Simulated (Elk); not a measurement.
# Cost against accuracy in the optics of Cu3N

Settings are changed, step by step, from a base run on Cu3N. The cell comes from an older database entry, whose edges can differ from later determinations, mostly by under a per cent.

Method: DFT, LDA, all-electron APW+lo, Dirac cores, scalar-relativistic bands, independent-particle optical response without local fields, in Elk 11.2.3 (patched build).

The database entry behind the starting cell differs from later determinations by our own check (0.1 to 0.3 % short, probably kX units), so it need not match the best structure at ambient conditions.

## Step 1: Set-up

It takes space group Pm-3m (No. 221, cubic). The conventional cell has a = 3.807 Å, b = 3.807 Å, c = 3.807 Å, α = 90.00°, β = 90.00°, γ = 90.00°. Nearest to Cu lie 2 N at 1.90 Å. Nearest to N lie 6 Cu at 1.90 Å. Farther neighbours and most contacts between anions are not listed.

## Step 2: Ground state

First the ground state: is it a metal or has it a gap?

This step: DFT, LDA, all-electron APW+lo, Dirac cores, scalar-relativistic bands, ground state (Elk 11.2.3 (patched build)).

elk.in reads:

```
tasks
  0
  120

xctype
  3

nempty
  9

lorbcnd
  .true.

rgkmax
  7.0

swidth
  0.0018375

maxscl
  100

epsengy
  1e-05

sppath
  './'

avec
  7.194187356450 0.000000000000 0.000000000000
  0.000000000000 7.194187356450 0.000000000000
  0.000000000000 0.000000000000 7.194187356450

atoms
  2
  'Cu.in'
  3
  0.000000000000 0.000000000000 0.500000000000   0.000 0.000 0.000
  0.000000000000 0.500000000000 0.000000000000   0.000 0.000 0.000
  0.500000000000 0.000000000000 0.000000000000   0.000 0.000 0.000
  'N.in'
  1
  0.000000000000 0.000000000000 0.000000000000   0.000 0.000 0.000

ngridk
  7 7 7
```

Started as:

```
$ OMP_NUM_THREADS=4 elk
```

Numbers of over 12 decimals in the logs are rounded to 6 here.

The log of the run:

```text
┌─────────────────────────┐
│ Elk code version 11.2.3 │
└─────────────────────────┘

All units are atomic (Hartree, Bohr, etc.)

┌─────────────────────────────────────────────────┐
│ Ground-state run starting from atomic densities │
└─────────────────────────────────────────────────┘

Lattice vectors :
   7.194187356       0.000000000       0.000000000
   0.000000000       7.194187356       0.000000000
   0.000000000       0.000000000       7.194187356

Reciprocal lattice vectors :
  0.8733697075       0.000000000       0.000000000
[...]
muffin-tins (core leakage)
  species : 1 (Cu)
[...]
atom 3                    :    27.45741614     (  0.1313249183E-02)
  species : 2 (N)
   atom 1                    :    5.698800277     ( -0.3771977770E-06)
 total in muffin-tins        :    88.07104870
 total calculated charge     :    93.99596745
 total charge                :    94.00000000
 error                       :   0.4032545395E-02

┌──────────────────────────────┐
│ Self-consistent loop stopped │
└──────────────────────────────┘

Warning : core states of species 1 leak from the muffin-tin :   0.1313249183E-02

Wrote STATE.OUT
[key lines of the parts left out:]
total energy                :     -5011.7662723383
```

The job ended after 13 s (4 threads of Intel Xeon 6975P-C (Granite Rapids), shared host; peak memory 0.14 GiB).

This step gave:

- total energy: -5012 Ha
- Fermi energy: 5.144 eV
- DOS at the Fermi level: 2.86e-4 states/eV/cell
- gap on the k-mesh: 0.9866 eV
- direct gap on the mesh: 1.359 eV

There is a gap, 0.99 eV on this mesh (points off the mesh can give less), so no carriers' term is needed.

## Step 3: Independent particles

With the density converged, the vertical transitions are summed over the zone.

This step: DFT, LDA, all-electron APW+lo, Dirac cores, scalar-relativistic bands, independent-particle optical response without local fields (Elk 11.2.3 (patched build)).

elk.in: that of step 2 with these lines changed.

```diff
@@ -1,4 +1,6 @@
 tasks
-  0
-  120
+  121
+
+optcomp
+  1 1
 
@@ -17,9 +19,7 @@
 swidth
-  0.0018375
+  0.0055124
 
-maxscl
-  100
-
-epsengy
-  1e-05
+wplot
+  400 100 0
+  0.0 0.58799
```

Started as:

```
$ OMP_NUM_THREADS=4 elk
```

The log of the run:

```text
┌─────────────────────────────────┐
│ Elk code version 11.2.3 started │
└─────────────────────────────────┘

┌────────────────────┐
│ Current task : 121 │
└────────────────────┘
Info(checkmt): changed muffin-tin radius of species 1 (Cu) from   2.4000 to   2.0269
Info(checkmt): changed muffin-tin radius of species 2 (N) from   1.8000 to   1.5202

Info(dielectric):
 dielectric tensor written to EPSILON_ij.OUT
 optical conductivity written to SIGMA_ij.OUT
 for components
  i = 1, j = 1

┌──────────────────┐
│ Elk code stopped │
└──────────────────┘
```

The job ended after 1.2 s (4 threads; peak memory 0.04 GiB; 4.7 s of CPU time).

This step gave:

* electronic dielectric constant ε∞, mean over x, y and z (by symmetry where fewer were run): 11.57

The Im ε, E ∥ x has structure finer than the step of the table below, so its rows give means over 0.5 eV, whole bins alone (the curve runs from 0 to 16.0 eV). Peaks (eV: height): 1.84: 20.5, 3.28: 11.8.

Sum at mesh points, not converged in k; values under the direct gap are tails of Lorentzian lines. The Im ε, E ∥ x by photon energy; means over each step:

photon energy (eV), Im ε, E ∥ x and a bar:
```
      0.5        0.3 
      1.0        1.2 ##
      1.5        8.3 ##################
      2.0       13.4 ##############################
      2.5        5.3 ###########
      3.0        9.4 #####################
      3.5        8.5 ###################
      4.0        5.7 ############
      4.5        5.3 ###########
      5.0        5.0 ###########
      5.5        4.7 ##########
      6.0        5.0 ###########
      6.5        4.6 ##########
      7.0        4.0 ########
      7.5        3.3 #######
      8.0        3.1 ######
      8.5        3.6 ########
      9.0        3.1 ######
      9.5        3.4 #######
     10.0        2.8 ######
     10.5        2.6 #####
     11.0        1.8 ###
     11.5        1.5 ###
     12.0        1.8 ###
     12.5        1.7 ###
     13.0        1.6 ###
     13.5        1.3 ##
     14.0        1.3 ##
     14.5        1.0 ##
     15.0        0.9 #
     15.5        0.9 #
```

## Step 4: RPA with local fields

The induced potential is part of this response.

This step: DFT, LDA, all-electron APW+lo, Dirac cores, scalar-relativistic bands, RPA, optical limit (Elk 11.2.3 (patched build)).

elk.in: that of step 3 with these lines changed.

```diff
@@ -1,3 +1,9 @@
 tasks
-  121
+  320
+
+fxctype
+  1
+
+gmaxrf
+  2.0
```

Started as:

```
$ OMP_NUM_THREADS=4 elk
```

The log of the run:

```text
┌─────────────────────────────────┐
│ Elk code version 11.2.3 started │
└─────────────────────────────────┘

┌────────────────────┐
│ Current task : 320 │
└────────────────────┘
Info(checkmt): changed muffin-tin radius of species 1 (Cu) from   2.4000 to   2.0269
Info(checkmt): changed muffin-tin radius of species 2 (N) from   1.8000 to   1.5202

Info(tddftlr):
 Dielectric tensor written to EPSILON_TDDFT_ij.OUT
 Inverse written to EPSINV_TDDFT_ij.OUT
 Macroscopic part written to EPSM_TDDFT_ij.OUT
 for components
  i = 1, j = 1

 Faraday angle parameters Δδ and Δβ written to FARADAY.OUT
 MOKE Kerr angle written to KERR_TDDFT.OUT
 Magnetic linear dichroism (MLD) spectrum written to MLD.OUT

 Note that the q-vector is zero and therefore the head of the
 tensor is a 3 × 3 matrix and the wings are 3 × ngrf matrices

┌──────────────────┐
│ Elk code stopped │
└──────────────────┘
```

Run time: 6.7 min. Hardware: 4 threads; peak memory 0.15 GiB.

Read-outs, printed or worked out from the files:

```
electronic dielectric constant ε∞, mean over x, y and z (by symmetry where fewer were run) : 10.84
```

The runs together. Im ε against photon energy; read off at these points:

```tsv
photon energy (eV)	base run	RPA with local fields
0.00	0	-
0.50	0.314	0.285
1.00	1.09	0.981
1.50	7.80	6.83
1.84	20.5	19.0
2.00	12.8	12.3
2.50	4.67	4.35
3.00	10.0	9.25
3.28	11.8	11.1
3.50	8.05	7.74
4.00	5.44	5.11
4.50	4.94	4.72
5.00	4.77	4.52
5.50	4.45	4.19
6.00	4.92	4.87
6.50	4.53	4.52
7.00	4.14	4.03
7.50	3.26	3.18
8.00	3.00	2.90
8.50	3.99	3.75
9.00	3.03	2.81
9.50	3.59	3.35
10.00	2.57	2.44
10.50	2.66	2.49
11.00	1.80	1.69
11.50	1.42	1.25
12.00	1.75	1.48
12.50	1.64	1.34
13.00	1.60	1.38
13.50	1.23	1.08
14.00	1.40	1.12
14.50	0.960	0.813
15.00	0.838	0.749
15.50	0.931	0.802
```

ε∞ goes from 11.6 to 10.8, at 29 times the base run's time with the bands' step included (this step alone took 6.7 min, against 1.2 s).

## Step 5: Bootstrap kernel

The bootstrap kernel takes its long-range strength from the dielectric function itself, with no typed parameter.

This step: DFT, LDA, all-electron APW+lo, Dirac cores, scalar-relativistic bands, linear-response TDDFT with the bootstrap kernel, optical limit (Elk 11.2.3 (patched build)).

elk.in: that of step 4 with these lines changed.

```diff
@@ -4,3 +4,3 @@
 fxctype
-  1
+  210
```

Started as:

```
$ OMP_NUM_THREADS=4 elk
```

The log of the run:

```text
┌─────────────────────────────────┐
│ Elk code version 11.2.3 started │
└─────────────────────────────────┘

┌────────────────────┐
│ Current task : 320 │
└────────────────────┘
Info(checkmt): changed muffin-tin radius of species 1 (Cu) from   2.4000 to   2.0269
Info(checkmt): changed muffin-tin radius of species 2 (N) from   1.8000 to   1.5202
Info(tddftlr): done 10 bootstrap iterations
 head of matrix v⁻¹⸍² f_xc v⁻¹⸍² :   0.7961946409E-01
  multiplied by -4π gives α :   -1.000527694

Info(tddftlr):
 Dielectric tensor written to EPSILON_TDDFT_ij.OUT
 Inverse written to EPSINV_TDDFT_ij.OUT
 Macroscopic part written to EPSM_TDDFT_ij.OUT
 for components
  i = 1, j = 1

 Faraday angle parameters Δδ and Δβ written to FARADAY.OUT
 MOKE Kerr angle written to KERR_TDDFT.OUT
 Magnetic linear dichroism (MLD) spectrum written to MLD.OUT

 Note that the q-vector is zero and therefore the head of the
 tensor is a 3 × 3 matrix and the wings are 3 × ngrf matrices

┌──────────────────┐
│ Elk code stopped │
└──────────────────┘
```

It took 6.7 min on 4 threads; peak memory 0.15 GiB; 25 min of CPU time.

Read-outs, printed or worked out from the files:

- electronic dielectric constant ε∞, mean over x, y and z (by symmetry where fewer were run): 11.64

The Im ε has structure finer than the step of the table below, so its rows give means over 0.5 eV, whole bins alone (the curve runs from 0.0400 to 16.0 eV). Peaks (eV: height): RPA with local fields 1.84: 19.0, 3.28: 11.1; bootstrap kernel 1.84: 21.4, 3.28: 11.4.

The runs together. Table of Im ε by photon energy; means over each step:

```tsv
photon energy (eV)	RPA with local fields	bootstrap kernel
0.5	0.298	0.353
1.0	1.11	1.37
1.5	7.38	9.49
2.0	12.6	13.3
2.5	4.92	5.24
3.0	8.71	9.47
3.5	8.16	8.16
4.0	5.40	5.46
4.5	5.04	5.09
5.0	4.70	4.74
5.5	4.40	4.44
6.0	4.88	4.91
6.5	4.57	4.53
7.0	3.88	3.82
7.5	3.21	3.18
8.0	2.98	2.96
8.5	3.45	3.43
9.0	2.91	2.87
9.5	3.16	3.10
10.0	2.61	2.56
10.5	2.42	2.35
11.0	1.68	1.64
11.5	1.33	1.31
12.0	1.49	1.47
12.5	1.43	1.41
13.0	1.41	1.39
13.5	1.10	1.08
14.0	1.10	1.09
14.5	0.878	0.867
15.0	0.769	0.764
15.5	0.768	0.764
```

Against “RPA with local fields”: ε∞ goes from 10.8 to 11.6, at about the same cost with the bands' step included (this step alone took 6.7 min, against 6.7 min).

## Step 6: Ground state with PBE

The potential changes, so the ground state is converged anew from the last density.

This step: DFT, PBE, all-electron APW+lo, Dirac cores, scalar-relativistic bands, ground state (Elk 11.2.3 (patched build)).

elk.in: that of step 5 with these lines changed.

```diff
@@ -1,15 +1,7 @@
 tasks
-  320
-
-fxctype
-  210
-
-gmaxrf
-  2.0
-
-optcomp
-  1 1
+  1
+  120
 
 xctype
-  3
+  20
 
@@ -25,7 +17,9 @@
 swidth
-  0.0055124
+  0.0018375
 
-wplot
-  400 100 0
-  0.0 0.58799
+maxscl
+  100
+
+epsengy
+  1e-05
```

Started as:

```
$ OMP_NUM_THREADS=4 elk
```

The log of the run:

```text
Hartree/unit cell)

Estimated indirect band gap :   0.3627684174E-01
 from k-point 20 to k-point 10
Estimated direct band gap   :   0.4995435922E-01
 at k-point 19

Charges :
 core                        :    38.00000000
 valence                     :    56.00000000
 interstitial                :    5.928251547
 muffin-tins (core leakage)
  species : 1 (Cu)
   atom 1                    :    27.45749098     (  0.1316553203E-02)
   atom 2                    :    27.45749098     (  0.1316553203E-02)
[...]
muffin-tins (core leakage)
  species : 1 (Cu)
[...]
atom 3                    :    27.44852199     (  0.1257195346E-02)
  species : 2 (N)
   atom 1                    :    5.722418324     (  0.3315511431E-05)
 total in muffin-tins        :    88.06798429
 total calculated charge     :    93.99612488
 total charge                :    94.00000000
 error                       :   0.3875120880E-02

┌──────────────────────────────┐
│ Self-consistent loop stopped │
└──────────────────────────────┘

Warning : core states of species 1 leak from the muffin-tin :   0.1257195346E-02

Wrote STATE.OUT
[key lines of the parts left out:]
total energy                :     -5019.7856639078
```

Wall time 15 s (4 threads); peak memory 0.15 GiB; 47 s of CPU time.

Read-outs, printed or worked out from the files:

| Property | Result |
| --- | --- |
| total energy | -5020 Ha |
| Fermi energy | 5.519 eV |
| DOS at the Fermi level | 3.08e-4 states/eV/cell |
| gap on the k-mesh | 0.9792 eV |
| direct gap on the mesh | 1.352 eV |

With PBE the gap on the mesh is 0.98 eV, against 0.99 eV in the first ground state.

## Step 7: Functional PBE

Another local or semilocal functional on the same cell shows how much of the result is the choice of functional.

This step: DFT, PBE, all-electron APW+lo, Dirac cores, scalar-relativistic bands, independent-particle optical response without local fields (Elk 11.2.3 (patched build)).

elk.in: that of step 6 with these lines changed.

```diff
@@ -1,4 +1,6 @@
 tasks
-  1
-  120
+  121
+
+optcomp
+  1 1
 
@@ -17,9 +19,7 @@
 swidth
-  0.0018375
+  0.0055124
 
-maxscl
-  100
-
-epsengy
-  1e-05
+wplot
+  400 100 0
+  0.0 0.58799
```

Started as:

```
$ OMP_NUM_THREADS=4 elk
```

The log of the run:

```text
┌─────────────────────────────────┐
│ Elk code version 11.2.3 started │
└─────────────────────────────────┘

Info(readinput): the functional depends on the density's gradient
 muffin-tin radial points multiplied by    2.00000
 (not where nrmtscf is given)

┌────────────────────┐
│ Current task : 121 │
└────────────────────┘
Info(checkmt): changed muffin-tin radius of species 1 (Cu) from   2.4000 to   2.0269
Info(checkmt): changed muffin-tin radius of species 2 (N) from   1.8000 to   1.5202

Info(dielectric):
 dielectric tensor written to EPSILON_ij.OUT
 optical conductivity written to SIGMA_ij.OUT
 for components
  i = 1, j = 1

┌──────────────────┐
│ Elk code stopped │
└──────────────────┘
```

Elapsed: 1.3 s, on 4 threads; peak memory 0.04 GiB; 4.9 s of CPU time.

The Im ε has structure finer than the step of the table below, so its rows give means over 0.5 eV, whole bins alone (the curve runs from 0 to 16.0 eV). Peaks (eV: height): base run 1.84: 20.5, 3.28: 11.8; functional PBE 1.84: 20.7, 3.28: 11.8.

The runs together. Im ε against photon energy; means over each step:

```tsv
photon energy (eV)	base run	functional PBE
0.5	0.329	0.336
1.0	1.25	1.28
1.5	8.30	8.64
2.0	13.4	13.2
2.5	5.31	5.28
3.0	9.43	9.65
3.5	8.54	8.35
4.0	5.71	5.70
4.5	5.29	5.27
5.0	4.96	5.01
5.5	4.66	4.66
6.0	4.95	4.90
6.5	4.61	4.62
7.0	4.00	3.93
7.5	3.31	3.22
8.0	3.08	3.08
8.5	3.65	3.61
9.0	3.15	3.15
9.5	3.41	3.40
10.0	2.77	2.74
10.5	2.60	2.61
11.0	1.78	1.77
11.5	1.51	1.50
12.0	1.77	1.74
12.5	1.70	1.67
13.0	1.60	1.63
13.5	1.25	1.29
14.0	1.33	1.30
14.5	1.03	1.07
15.0	0.891	0.902
15.5	0.889	0.905
```

ε∞ stays at 11.6, at about the same cost with the bands' step included (this step alone took 1.3 s, against 1.2 s).

## Step 8: Ground state with TB-mBJ

This step: DFT, mBJ, all-electron APW+lo, Dirac cores, scalar-relativistic bands, ground state (Elk 11.2.3 (patched build)).

elk.in: that of step 7 with these lines changed.

```diff
@@ -1,9 +1,10 @@
 tasks
-  121
-
-optcomp
-  1 1
+  1
+  120
 
 xctype
-  20
+  100 208 12
+
+metagga
+  .true.
 
@@ -19,7 +20,9 @@
 swidth
-  0.0055124
+  0.0018375
 
-wplot
-  400 100 0
-  0.0 0.58799
+maxscl
+  100
+
+epsengy
+  1e-05
```

Started as:

```
$ OMP_NUM_THREADS=4 elk
```

The log of the run:

```text
0.5008188408E-01
 at k-point 19

Charges :
 core                        :    38.00000000
 valence                     :    56.00000000
 interstitial                :    5.923044196
 muffin-tins (core leakage)
  species : 1 (Cu)
   atom 1                    :    27.45101153     (  0.1255658994E-02)
   atom 2                    :    27.45101153     (  0.1255658994E-02)
   atom 3                    :    27.45101153     (  0.1255658994E-02)
  species : 2 (N)
[...]
total in muffin-tins        :    88.07695580
[...]
muffin-tins (core leakage)
  species : 1 (Cu)
[...]
atom 3                    :    27.49460904     (  0.1128189902E-02)
  species : 2 (N)
   atom 1                    :    5.827188761     (  0.3064067597E-05)
 total in muffin-tins        :    88.31101587
 total calculated charge     :    93.99650398
 total charge                :    94.00000000
 error                       :   0.3496018567E-02

Tran-Blaha '09 constant c :    1.260971008

┌──────────────────────────────┐
│ Self-consistent loop stopped │
└──────────────────────────────┘

Warning : core states of species 1 leak from the muffin-tin :   0.1128189902E-02

Wrote STATE.OUT
[key lines of the parts left out:]
total energy                :     -4809.3166191717
```

Elapsed: 95 s, on 4 threads; peak memory 0.4 GiB.

Read-outs, printed or worked out from the files:

| Item | Value |
| --- | --- |
| Fermi energy | 7.042 eV |
| DOS at the Fermi level | 1.47e-4 states/eV/cell |
| gap on the k-mesh | 1.020 eV |
| direct gap on the mesh | 1.587 eV |

With TB-mBJ the gap on the mesh is 1.02 eV, against 0.99 eV in the first ground state.

(Continued in part 2 of 2.)

[Machine, clock and banner lines and Python warnings are left out of the logs.]

[Logs are printed without paths, hosts, clocks, repeated set-up lines and the standing remarks that a program may print on its own settings, such as how far it seeks lower states.]

[Hosts, paths, dates, database ids (printed as entryN), source tags and the programs' standing remarks are cut or masked in the printed files.]
